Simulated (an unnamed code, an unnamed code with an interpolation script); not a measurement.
Rows from a G0W0 calculation on Cs2GeF6 (Fm-3m) (unnamed code; G0W0 on LDA, plane waves, PAW; PAW set soft_1; 4×4×4 mesh, 757 empty bands, screening to 150 eV, PAW set soft_1 files), in eV. Spin-orbit coupling is left out.

The database entry behind the starting cell is an old determination (1927), so it need not match the best structure at ambient conditions.

| row | Σx | Σc | Vxc | Z |
| --- | --- | --- | --- | --- |
| A | -4.56 | -3.18 | -9.39 | 0.88 |
| B | -31.13 | 5.75 | -23.12 | 0.78 |
| C | -32.04 | 5.71 | -24.13 | 0.79 |
| D | -8.71 | -3.06 | -13.61 | 0.88 |
| E | -31.61 | 4.96 | -24.59 | 0.80 |
| F | -30.70 | 5.19 | -23.37 | 0.79 |

Question: Which rows are filled states and which are empty ones, and how can one tell?

Filled: B, C, E and F. Empty: A and D. The sign of Σc tells: for a filled state bare exchange, which holds its interaction with itself, lies below Vxc (Σx − Vxc is -7.0 eV or lower here) and screening gives part back as a positive Σc. For an empty state Σx lies above Vxc (+4.8 eV or more) and the Coulomb hole leaves Σc negative.

Cost of the run (unnamed code, G0W0, LDA, Cs2GeF6, 9 atoms, k-mesh 4×4×4, cutoff 420 eV, 757 empty bands, screening cutoff 150 eV, contour deformation): 59 s of wall time on 1 × NVIDIA H100 80GB HBM3 (shared by up to 6 runs) with 2 threads of AMD EPYC 7R13 (Zen 3), shared host.

[Runs of the session that timed out or met a known fault of the program may be left out.]

[Hosts, paths, dates, database ids (printed as entryN), source tags and the programs' standing remarks are cut or masked in the printed files.]
